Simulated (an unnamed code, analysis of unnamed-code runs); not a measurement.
# A hop of H in BaZrO3 (Pm-3m), charge +1, part 3 of 4

How high is the barrier when H changes place in BaZrO3 (Pm-3m)? The case: H turning about O, charge +1, in a cell of 80 host atoms with 1 H put in.

unnamed code; plane-wave PAW DFT, PBEsol; nudged elastic band between two relaxed defect structures at fixed charge in a uniform background.

So far: Set-up; Relaxation of the start point, charge +1; Relaxation of the end point, charge +1.

### 4. Nudged elastic band, charge +1

3 movable images are laid between the ends on a pair-potential path, which keeps atoms from colliding in the first guess. Each image feels the true force across the path and a spring force along it. The highest image is set to climb to the top of the path.

This step: plane-wave PAW DFT, PBEsol; nudged elastic band between two relaxed defect structures at fixed charge in a uniform background.

Contents of qp1_c80k1s.neb/input.yaml:

```yaml
crystal:
  lattice:
    - [0.0, 8.36127347, 8.36127347]
    - [8.36127347, 0.0, 8.36127347]
    - [8.36127347, 8.36127347, 0.0]
  atoms:
    - { symbol: Ba, position: [-0.00029577, 7.792e-05, -0.00061716] }
    - { symbol: Ba, position: [0.24840861, 0.24902025, 0.24691613] }
    - { symbol: Zr, position: [0.12403575, 0.12490874, 0.12511987] }
    - { symbol: Zr, position: [0.3655386, 0.38389385, 0.36516603] }
    - { symbol: O, position: [0.01065065, 0.24161296, -0.01162997] }
    - { symbol: O, position: [0.23660164, 0.00771043, 0.26245432] }
    - { symbol: O, position: [-0.00362296, 0.00303642, 0.24810568] }
    - { symbol: O, position: [0.25392265, 0.24575547, 0.0004742] }
    - { symbol: O, position: [-0.00994135, 0.26103007, 0.23802788] }
    - { symbol: O, position: [0.25934701, -0.01058755, 0.01017531] }
    - { symbol: Ba, position: [0.00422678, -0.0018869, 0.49823492] }
    - { symbol: Ba, position: [0.23998959, 0.24574922, 0.75887438] }
    - { symbol: Zr, position: [0.12506989, 0.1253661, 0.62363197] }
    - { symbol: Zr, position: [0.3749502, 0.37489432, 0.87155882] }
    - { symbol: O, position: [0.01488375, 0.24413243, 0.48414611] }
    - { symbol: O, position: [0.23554802, 0.00709471, 0.76350248] }
    - { symbol: O, position: [-0.00487664, 0.00449437, 0.74467931] }
    - { symbol: O, position: [0.25482843, 0.24635645, 0.50249324] }
    - { symbol: O, position: [-0.01079207, 0.26029194, 0.73927203] }
    - { symbol: O, position: [0.26006882, -0.01093501, 0.51023157] }
    - { symbol: Ba, position: [-0.00079046, 0.49945264, -0.0001218] }
    - { symbol: Ba, position: [0.24924465, 0.75435436, 0.24654646] }
    - { symbol: Zr, position: [0.12358598, 0.62632564, 0.12150645] }
    - { symbol: Zr, position: [0.37469955, 0.87621653, 0.37419243] }
    - { symbol: O, position: [0.01785157, 0.74082789, -0.0187168] }
    - { symbol: O, position: [0.22650096, 0.51403432, 0.26861973] }
    - { symbol: O, position: [-0.00510487, 0.50507462, 0.24454008] }
    - { symbol: O, position: [0.25500317, 0.74463994, 0.00345962] }
    - { symbol: O, position: [-0.01399634, 0.76480147, 0.23453723] }
    - { symbol: O, position: [0.26374909, 0.48522047, 0.01317864] }
    - { symbol: Ba, position: [-0.00583157, 0.50050238, 0.50167828] }
    - { symbol: Ba, position: [0.2511345, 0.75039617, 0.74773709] }
    - { symbol: Zr, position: [0.12748154, 0.6224181, 0.62401633] }
    - { symbol: Zr, position: [0.37542494, 0.87505064, 0.87390818] }
    - { symbol: O, position: [0.01778205, 0.73779461, 0.48274399] }
    - { symbol: O, position: [0.23068829, 0.51366443, 0.7684162] }
    - { symbol: O, position: [-0.00181506, 0.50147695, 0.7456095] }
    - { symbol: O, position: [0.25428134, 0.74600065, 0.50185519] }
    - { symbol: O, position: [-0.01361107, 0.76334875, 0.73514642] }
    - { symbol: O, position: [0.27382242, 0.47690594, 0.51807791] }
    - { symbol: Ba, position: [0.49734822, -0.00272986, 0.00497998] }
    - { symbol: Ba, position: [0.75191486, 0.25064259, 0.24699266] }
    - { symbol: Zr, position: [0.62533848, 0.12447018, 0.12343939] }
    - { symbol: Zr, position: [0.87481923, 0.37436497, 0.37454035] }
    - { symbol: O, position: [0.51654822, 0.23910745, -0.01886246] }
    - { symbol: O, position: [0.73332747, 0.01040504, 0.26580484] }
    - { symbol: O, position: [0.49519336, 0.00503142, 0.245366] }
    - { symbol: O, position: [0.7515998, 0.24779166, 0.002196] }
    - { symbol: O, position: [0.4873396, 0.26257247, 0.23901836] }
    - { symbol: O, position: [0.76435056, -0.01449882, 0.01391018] }
    - { symbol: Ba, position: [0.49884823, -0.00026438, 0.50005155] }
    - { symbol: Ba, position: [0.75250645, 0.25141844, 0.74951322] }
    - { symbol: Zr, position: [0.63396793, 0.11536745, 0.63355045] }
    - { symbol: Zr, position: [0.87391839, 0.37504755, 0.87499627] }
    - { symbol: O, position: [0.51452608, 0.24438556, 0.48451883] }
    - { symbol: O, position: [0.73051262, 0.00999932, 0.77258879] }
    - { symbol: O, position: [0.49618233, 0.00500452, 0.74465163] }
    - { symbol: O, position: [0.75577258, 0.24285995, 0.5050884] }
    - { symbol: O, position: [0.48092057, 0.26998719, 0.72490806] }
    - { symbol: O, position: [0.75974579, -0.01071082, 0.51234126] }
    - { symbol: Ba, position: [0.50089517, 0.50141757, -0.00504739] }
    - { symbol: Ba, position: [0.74995258, 0.74995181, 0.24906447] }
    - { symbol: Zr, position: [0.62443887, 0.62472603, 0.12420301] }
    - { symbol: Zr, position: [0.87549092, 0.87431854, 0.37365226] }
    - { symbol: O, position: [0.51496757, 0.74417328, -0.01596376] }
    - { symbol: O, position: [0.73465869, 0.50475826, 0.26439229] }
    - { symbol: O, position: [0.49353171, 0.50515169, 0.24355252] }
    - { symbol: O, position: [0.75503829, 0.74493452, 0.00356286] }
    - { symbol: O, position: [0.48984688, 0.76037479, 0.23918977] }
    - { symbol: O, position: [0.76054952, 0.48969698, 0.00936966] }
    - { symbol: Ba, position: [0.50350572, 0.51155108, 0.49575143] }
    - { symbol: Ba, position: [0.75206852, 0.7453867, 0.75048817] }
    - { symbol: Zr, position: [0.62482183, 0.6261304, 0.62432055] }
    - { symbol: Zr, position: [0.87751076, 0.87235639, 0.8755312] }
    - { symbol: O, position: [0.51401952, 0.74453141, 0.48498616] }
    - { symbol: O, position: [0.73654408, 0.50762475, 0.76247614] }
    - { symbol: O, position: [0.4968066, 0.50344044, 0.74516903] }
    - { symbol: O, position: [0.75430645, 0.74594402, 0.50331336] }
    - { symbol: O, position: [0.48923371, 0.76076025, 0.73845861] }
    - { symbol: O, position: [0.75935308, 0.49006544, 0.50954533] }
    - { symbol: H, position: [0.45299812, 0.30032263, 0.54655686] }
total_charge: 1
basis:
  ecutwfc: 420
  xc_grid: 2
hamiltonian:
  xc: pbesol
kpoints:
  mp_grid: { grid: [1, 1, 1], shift: [0.25, 0.25, 0.25] }
scf:
  occupations: { method: fixed }
  max_iter: 120
output:
  forces: true
neb:
  images: 3
  f_tol: 0.04
  climbing: true
  initial_path: idpp
  max_iterations: 45
  order_check: false
  final_atoms:
    - { symbol: Ba, position: [-0.00122268, -0.00092026, 0.00016147] }
    - { symbol: Ba, position: [0.24946368, 0.24758948, 0.2464064] }
[... 1 atom line left out ...]
    - { symbol: Zr, position: [0.3652262, 0.38354363, 0.36528481] }
[... 7 atom lines left out ...]
    - { symbol: Ba, position: [0.24058905, 0.25274387, 0.75865663] }
[... 5 atom lines left out ...]
    - { symbol: O, position: [0.27409139, 0.22877805, 0.51734965] }
[... 21 atom lines left out ...]
    - { symbol: O, position: [0.25706067, 0.49026517, 0.50647446] }
[... 8 atom lines left out ...]
    - { symbol: O, position: [0.49048391, 0.2596058, 0.23970341] }
[... 1 atom line left out ...]
    - { symbol: Ba, position: [0.50286863, -0.01422866, 0.49623388] }
[... 1 atom line left out ...]
    - { symbol: Zr, position: [0.63342385, 0.11500295, 0.63374072] }
[... 1 atom line left out ...]
    - { symbol: O, position: [0.51648274, 0.2510708, 0.48254774] }
[... 3 atom lines left out ...]
    - { symbol: O, position: [0.49295523, 0.25541818, 0.7413012] }
[... 7 atom lines left out ...]
    - { symbol: O, position: [0.48718373, 0.50878041, 0.24063991] }
[... 3 atom lines left out ...]
    - { symbol: Ba, position: [0.49866217, 0.4985831, 0.50037967] }
[... 9 atom lines left out ...]
    - { symbol: H, position: [0.45231673, 0.19759335, 0.54476197] }
```

The run is started by

```sh
$ dft run input.yaml --threads 8 --pin off --max-ram 14131MiB --backend cpu --events-out ev --progress --plain --runs-dir out
```

Numbers of over 12 decimals in the logs are rounded to 6 here.

The log of the run:

```text
[...]
Warning: neb: disabling space-group detection — the band's intermediate images generally break the endpoint symmetry, so the full k-mesh is solved, and no spatial operation symmetrises the density, except that a semilocal band can use its path's symmetry [...]
[...]
parallel-image band execution: 2 concurrent image workers
NEB image 0
Crystal: 81 atoms, lattice volume = 1169.088 Å³
Basis set: ecut = 420 eV, 22995 PW (Γ), exchange–correlation on 160×160×160 points (8 copies of the dense FFT grid, shifted against one another)
Bands: 401, of which v1, the nominal top of the filled ones, is band 320 counted from 1 (319 counted from 0)
Symmetry: 1 space group operations
k-points: 1
[...]
SCF iter   1: F=—  HF=-186954.422446 eV  |F-HF|=—  |Δ(HF+E_count)|=         —  Δρ=1.26e-2  dr2=1.65e0  ethr=1.77e-3  ⟨swp⟩=4.0  Hψ=1401  notcnv=0  defer=78
[...]
SCF iter   9: F=-186954.037714 eV  HF=-186954.037714 eV  |F-HF|=2.46e-8  |Δ(HF+E_count)|=   9.45e-8  Δρ=1.83e-6  dr2=3.51e-8  ethr=1.56e-11  ⟨swp⟩=4.0  Hψ=1365  notcnv=0
SCF 1 converged in 9 iterations: F = -186954.037714 eV  dr2 = 3.51e-8
[...]
NSCF: frozen V_eff on 1 k-points
NEB image 4
SCF iter   1: F=—  HF=-186954.431094 eV  |F-HF|=—  |Δ(HF+E_count)|=         —  Δρ=1.26e-2  dr2=1.63e0  ethr=1.77e-3  ⟨swp⟩=4.0  Hψ=1333  notcnv=0  defer=78
[...]
SCF iter   9: F=-186954.037987 eV  HF=-186954.037987 eV  |F-HF|=3.98e-8  |Δ(HF+E_count)|=   1.07e-7  Δρ=2.22e-6  dr2=5.05e-8  ethr=1.56e-11  ⟨swp⟩=4.0  Hψ=1365  notcnv=0
SCF 2 converged in 9 iterations: F = -186954.037987 eV  dr2 = 5.05e-8
[...]
NEB end point (image 0): max|allowed force component| = 9.346e-3 eV/Å (the criterion of neb.relax_end_points is 1.000e-2)
NEB end point (image 4): max|allowed force component| = 1.742e-2 eV/Å (the criterion of neb.relax_end_points is 1.000e-2)
NEB image 1
SCF iter   1: F=—  HF=-186954.291729 eV  |F-HF|=—  |Δ(HF+E_count)|=         —  Δρ=1.26e-2  dr2=1.63e0  ethr=1.77e-3  ⟨swp⟩=5.0  Hψ=1336  notcnv=0  defer=78
[...]
SCF iter   9: F=-186953.898307 eV  HF=-186953.898307 eV  |F-HF|=5.00e-8  |Δ(HF+E_count)|=   1.07e-7  Δρ=2.48e-6  dr2=6.26e-8  ethr=1.56e-11  ⟨swp⟩=4.0  Hψ=1365  notcnv=0
SCF 3 converged in 9 iterations: F = -186953.898307 eV  dr2 = 6.26e-8
NEB image 2
SCF iter   1: F=—  HF=-186954.159252 eV  |F-HF|=—  |Δ(HF+E_count)|=         —  Δρ=1.26e-2  dr2=1.63e0  ethr=1.77e-3  ⟨swp⟩=5.0  Hψ=1336  notcnv=0  defer=78
[...]
SCF iter   9: F=-186953.765672 eV  HF=-186953.765672 eV  |F-HF|=5.04e-8  |Δ(HF+E_count)|=   9.43e-8  Δρ=2.47e-6  dr2=6.29e-8  ethr=1.56e-11  ⟨swp⟩=4.0  Hψ=1365  notcnv=0
SCF 4 converged in 9 iterations: F = -186953.765672 eV  dr2 = 6.29e-8
NEB image 3
SCF iter   1: F=—  HF=-186954.290266 eV  |F-HF|=—  |Δ(HF+E_count)|=         —  Δρ=1.26e-2  dr2=1.63e0  ethr=1.77e-3  ⟨swp⟩=5.0  Hψ=1336  notcnv=0  defer=78
[...]
SCF iter   9: F=-186953.896402 eV  HF=-186953.896402 eV  |F-HF|=5.06e-8  |Δ(HF+E_count)|=   1.02e-7  Δρ=2.48e-6  dr2=6.30e-8  ethr=1.56e-11  ⟨swp⟩=4.0  Hψ=1365  notcnv=0
SCF 5 converged in 9 iterations: F = -186953.896402 eV  dr2 = 6.30e-8
NEB iter   1: max|band force component| = 1.136e0 eV/Å  barrier→ = 0.2720 eV  barrier← = 0.2723 eV  Δτ_max = 0.1986 Å  (45 SCF iters)
NEB image 1
[...]
SCF iter   9: F=-186953.781233 eV  HF=-186953.781233 eV  |F-HF|=8.99e-9  |Δ(HF+E_count)|=   2.57e-8  Δρ=1.71e-6  dr2=2.61e-8  ethr=1.56e-11  ⟨swp⟩=3.0  Hψ=1490  notcnv=0
SCF 6 converged in 9 iterations: F = -186953.781233 eV  dr2 = 2.61e-8
NEB image 2
[...]
SCF iter   9: F=-186953.667087 eV  HF=-186953.667087 eV  |F-HF|=2.64e-8  |Δ(HF+E_count)|=   2.22e-8  Δρ=2.47e-6  dr2=5.99e-8  ethr=1.56e-11  ⟨swp⟩=5.0  Hψ=1382  notcnv=0
SCF 7 converged in 9 iterations: F = -186953.667087 eV  dr2 = 5.99e-8
NEB image 3
[...]
SCF iter   9: F=-186953.775122 eV  HF=-186953.775122 eV  |F-HF|=6.81e-9  |Δ(HF+E_count)|=   2.51e-8  Δρ=1.78e-6  dr2=2.85e-8  ethr=1.56e-11  ⟨swp⟩=3.0  Hψ=1517  notcnv=0
SCF 8 converged in 9 iterations: F = -186953.775122 eV  dr2 = 2.85e-8
NEB iter   2: max|band force component| = 9.484e-1 eV/Å  barrier→ = 0.3706 eV  barrier← = 0.3709 eV  Δτ_max = 0.1457 Å  (27 SCF iters)
NEB image 1
[...]
SCF iter   9: F=-186953.964027 eV  HF=-186953.964027 eV  |F-HF|=1.55e-8  |Δ(HF+E_count)|=   1.33e-7  Δρ=1.39e-6  dr2=2.09e-8  ethr=1.56e-11  ⟨swp⟩=4.0  Hψ=1365  notcnv=0
SCF 9 converged in 9 iterations: F = -186953.964027 eV  dr2 = 2.09e-8
NEB image 2
[...]
SCF iter   9: F=-186953.874003 eV  HF=-186953.874003 eV  |F-HF|=1.64e-8  |Δ(HF+E_count)|=   1.43e-7  Δρ=1.47e-6  dr2=2.29e-8  ethr=1.56e-11  ⟨swp⟩=5.0  Hψ=1366  notcnv=0
SCF 10 converged in 9 iterations: F = -186953.874003 eV  dr2 = 2.29e-8
NEB image 3
[...]
SCF iter   9: F=-186953.958982 eV  HF=-186953.958982 eV  |F-HF|=1.33e-8  |Δ(HF+E_count)|=   1.33e-7  Δρ=1.35e-6  dr2=1.99e-8  ethr=1.56e-11  ⟨swp⟩=5.0  Hψ=1366  notcnv=0
SCF 11 converged in 9 iterations: F = -186953.958982 eV  dr2 = 1.99e-8
NEB iter   3: max|band force component| = 3.385e-1 eV/Å  barrier→ = 0.1637 eV  barrier← = 0.1640 eV  CI = image 2  Δτ_max = 0.0203 Å  (27 SCF iters)
[...]
NEB iter   4: max|band force component| = 1.969e-1 eV/Å  barrier→ = 0.1565 eV  barrier← = 0.1568 eV  CI = image 2  Δτ_max = 0.0317 Å  (21 SCF iters)
[...]
NEB iter   5: max|band force component| = 6.081e-2 eV/Å  barrier→ = 0.1520 eV  barrier← = 0.1523 eV  CI = image 2  Δτ_max = 0.0465 Å  (20 SCF iters)
[...]
NEB iter   6: max|band force component| = 1.643e-1 eV/Å  barrier→ = 0.1495 eV  barrier← = 0.1498 eV  CI = image 2  Δτ_max = 0.0233 Å  (21 SCF iters)
[...]
NEB iter   7: max|band force component| = 1.016e-1 eV/Å  barrier→ = 0.1484 eV  barrier← = 0.1486 eV  CI = image 2  Δτ_max = 0.0233 Å  (21 SCF iters)
[...]
NEB iter   8: max|band force component| = 5.629e-2 eV/Å  barrier→ = 0.1476 eV  barrier← = 0.1478 eV  CI = image 2  Δτ_max = 0.0466 Å  (20 SCF iters)
[...]
NEB iter   9: max|band force component| = 5.820e-2 eV/Å  barrier→ = 0.1473 eV  barrier← = 0.1475 eV  CI = image 2  Δτ_max = 0.0085 Å  (20 SCF iters)
NEB image 1
[...]
SCF iter   6: F=-186954.011564 eV  HF=-186954.011564 eV  |F-HF|=5.52e-8  |Δ(HF+E_count)|=   2.35e-8  Δρ=3.19e-6  dr2=9.51e-8  ethr=1.56e-11  ⟨swp⟩=5.0  Hψ=1463  notcnv=0
[...]
SCF 32 converged in 5 iterations: F = -186953.984597 eV  dr2 = 5.48e-8
NEB image 1
[...]
NEB image 3
[...]
NEB image 2
[...]
the band table was solved once a step of the walk had ended and its energy, with any forces and stress, was formed, with the checks that follow a solve (1678 applications of the Hamiltonian). They found nothing against the state; [...]
NEB iter  10: max|band force component| = 3.995e-2 eV/Å  barrier→ = 0.1469 eV  barrier← = 0.1472 eV  CI = image 2  Δτ_max = 0.0000 Å  (16 SCF iters)
SCF converged after 5 iterations
Free energy (F): -186953.890787 eV
[...]
Internal energy: -186953.890787 eV  (E = F + TS)
E sigma→0 (E₀):  -186953.890787 eV
Fermi energy:    9.692831 eV
[...]
--- Forces (eV/Å), atoms counted from 1 ---
  atom   1  Ba    -0.00271893    -0.00027007    -0.00391112
  atom   2  Ba     0.00268305     0.00244210    -0.00027828
  [... 1 atom left out ...]
  atom   4  Zr    -0.00077313     0.01467732     0.00385255
  [... 7 atoms left out ...]
  atom  12  Ba    -0.00077309    -0.00653408     0.00240163
  [... 5 atoms left out ...]
  atom  18  O      0.00083767     0.00004770     0.00086588
  [... 21 atoms left out ...]
  atom  40  O      0.00167060    -0.00173078     0.00011168
  [... 8 atoms left out ...]
  atom  49  O     -0.00070475     0.00117676    -0.00165848
  [... 3 atoms left out ...]
  atom  53  Zr     0.00308772     0.01439957    -0.00204493
  [... 1 atom left out ...]
  atom  55  O     -0.02017896    -0.01549892     0.02027699
  [... 3 atoms left out ...]
  atom  59  O     -0.00046167     0.00137423    -0.00230858
  [... 7 atoms left out ...]
  atom  67  O      0.00175656     0.00186087    -0.00210815
  [... 13 atoms left out ...]
  atom  81  H      0.01996980     0.00560900    -0.01766312
  max |Σ_I F_I| component: 1.86e-5 eV/Å
--- Band table (eV) ---
[...]
this run last wrote the band of iteration 10 to <dir>
--- NEB band (5 images, 10 band iterations, 238 SCF iterations) ---
  forward barrier  = 0.146927 eV
  backward barrier = 0.147200 eV
  climbing image's point = of an order that was not read
  energies are F+E_penalty+E_count in eV, relative to image 0
  image     s (Å)  Δ vs image 0  max|band force component| (eV/Å)
      0    0.0000      0.000000                                 —
      1    0.5324      0.026151                          3.995e-2
  *   2    1.0651      0.146927                          2.029e-2
      3    1.4986      0.053117                          2.080e-2
      4    1.9322     -0.000273                                 —
  climbing-image geometry (image 2):
  cell:  # Å, volume = 1169.0882 Å³
    - [0.0, 8.36127347, 8.36127347]
    - [8.36127347, 0.0, 8.36127347]
    - [8.36127347, 8.36127347, 0.0]
  atoms:
    - { symbol: Ba, position: [-0.001095, -0.000249, 1.2538763447144676e-5] }
    - { symbol: Ba, position: [0.249215, 0.248356, 0.245957] }
    - { symbol: Zr, position: [0.123942, 0.123545, 0.126710] }
    - { symbol: Zr, position: [0.365434, 0.384450, 0.363505] }
    - { symbol: O, position: [0.009664, 0.248525, -0.010614] }
    - { symbol: O, position: [0.235468, 2.965512941160986e-5, 0.264012] }
    - { symbol: O, position: [-0.007327, 0.005868, 0.243836] }
    - { symbol: O, position: [0.256277, 0.242027, 0.005484] }
    - { symbol: O, position: [-0.007756, 0.256866, 0.242306] }
    - { symbol: O, position: [0.256826, -0.007029, 0.006466] }
    - { symbol: Ba, position: [0.004845, -0.002889, 0.498793] }
    - { symbol: Ba, position: [0.234269, 0.249111, 0.765002] }
    - { symbol: Zr, position: [0.126722, 0.124945, 0.623572] }
    - { symbol: Zr, position: [0.375445, 0.373693, 0.872437] }
    - { symbol: O, position: [0.019292, 0.253443, 0.480776] }
    - { symbol: O, position: [0.230578, -0.003354, 0.768442] }
    - { symbol: O, position: [-0.010866, 0.010695, 0.738581] }
    - { symbol: O, position: [0.266627, 0.236510, 0.512170] }
    - { symbol: O, position: [-0.006922, 0.257731, 0.741656] }
    - { symbol: O, position: [0.257700, -0.009028, 0.507697] }
    - { symbol: Ba, position: [-0.000904, 0.498971, 3.242757070279212e-5] }
    - { symbol: Ba, position: [0.249042, 0.754230, 0.246051] }
    - { symbol: Zr, position: [0.123390, 0.626678, 0.121072] }
    - { symbol: Zr, position: [0.375477, 0.873687, 0.374774] }
    - { symbol: O, position: [0.021714, 0.748670, -0.022699] }
    - { symbol: O, position: [0.222950, 0.502481, 0.271407] }
    - { symbol: O, position: [-0.011512, 0.510857, 0.237630] }
    - { symbol: O, position: [0.260987, 0.738841, 0.009362] }
    - { symbol: O, position: [-0.011465, 0.761889, 0.236414] }
    - { symbol: O, position: [0.260997, 0.487520, 0.010399] }
    - { symbol: Ba, position: [-0.006616, 0.500707, 0.502795] }
    - { symbol: Ba, position: [0.252331, 0.749222, 0.746848] }
    - { symbol: Zr, position: [0.126738, 0.622408, 0.623546] }
    - { symbol: Zr, position: [0.375523, 0.876149, 0.872368] }
    - { symbol: O, position: [0.019046, 0.742599, 0.481058] }
    - { symbol: O, position: [0.230984, 0.503393, 0.768070] }
    - { symbol: O, position: [-0.006877, 0.505171, 0.743192] }
    - { symbol: O, position: [0.257620, 0.741451, 0.505995] }
    - { symbol: O, position: [-0.010610, 0.760463, 0.737324] }
    - { symbol: O, position: [0.266691, 0.481137, 0.513367] }
    - { symbol: Ba, position: [0.496391, -0.001968, 0.005421] }
    - { symbol: Ba, position: [0.755087, 0.249309, 0.244032] }
    - { symbol: Zr, position: [0.624564, 0.124163, 0.123998] }
    - { symbol: Zr, position: [0.875101, 0.374488, 0.374478] }
    - { symbol: O, position: [0.518046, 0.243754, -0.019974] }
    - { symbol: O, position: [0.731675, 0.004996, 0.267357] }
    - { symbol: O, position: [0.491930, 0.007155, 0.241973] }
    - { symbol: O, position: [0.756100, 0.242473, 0.005701] }
    - { symbol: O, position: [0.487212, 0.262641, 0.237047] }
    - { symbol: O, position: [0.761927, -0.012978, 0.011302] }
    - { symbol: Ba, position: [0.500292, -0.002464, 0.498759] }
    - { symbol: Ba, position: [0.752977, 0.250234, 0.749953] }
    - { symbol: Zr, position: [0.635342, 0.114420, 0.633486] }
    - { symbol: Zr, position: [0.872387, 0.375114, 0.875082] }
    - { symbol: O, position: [0.525268, 0.248661, 0.473927] }
    - { symbol: O, position: [0.727784, -0.002462, 0.775928] }
    - { symbol: O, position: [0.486394, 0.016633, 0.732833] }
    - { symbol: O, position: [0.761129, 0.236886, 0.511268] }
    - { symbol: O, position: [0.486212, 0.262345, 0.732294] }
    - { symbol: O, position: [0.761237, -0.012939, 0.512554] }
    - { symbol: Ba, position: [0.500215, 0.501804, -0.005991] }
    - { symbol: Ba, position: [0.749675, 0.749155, 0.249436] }
    - { symbol: Zr, position: [0.624553, 0.624977, 0.123988] }
    - { symbol: Zr, position: [0.875029, 0.873671, 0.374487] }
    - { symbol: O, position: [0.518168, 0.754553, -0.020192] }
    - { symbol: O, position: [0.731469, 0.495354, 0.267535] }
    - { symbol: O, position: [0.486974, 0.511091, 0.238415] }
    - { symbol: O, position: [0.761997, 0.737404, 0.009689] }
    - { symbol: O, position: [0.491946, 0.758241, 0.240398] }
    - { symbol: O, position: [0.755881, 0.491687, 0.007487] }
    - { symbol: Ba, position: [0.500252, 0.500930, 0.498854] }
    - { symbol: Ba, position: [0.753136, 0.744555, 0.749882] }
    - { symbol: Zr, position: [0.624282, 0.624895, 0.623562] }
    - { symbol: Zr, position: [0.878004, 0.872030, 0.875581] }
    - { symbol: O, position: [0.515270, 0.748510, 0.483773] }
    - { symbol: O, position: [0.735089, 0.500348, 0.763547] }
    - { symbol: O, position: [0.492343, 0.506665, 0.742050] }
    - { symbol: O, position: [0.757719, 0.741356, 0.506354] }
    - { symbol: O, position: [0.492062, 0.757894, 0.740728] }
    - { symbol: O, position: [0.757880, 0.490727, 0.507936] }
    - { symbol: H, position: [0.442499, 0.249221, 0.555885] }
```

Elapsed: 8.2 min, on 8 threads of Arm Neoverse V2, shared host; peak memory 5.1 GiB.

(Continued in part 4 of 4.)

[Logs are printed without paths, hosts, clocks, repeated set-up lines and the standing remarks that a program may print on its own settings, such as how far it seeks lower states.]

[Hosts, paths, dates, database ids (printed as entryN), source tags and the programs' standing remarks are cut or masked in the printed files.]
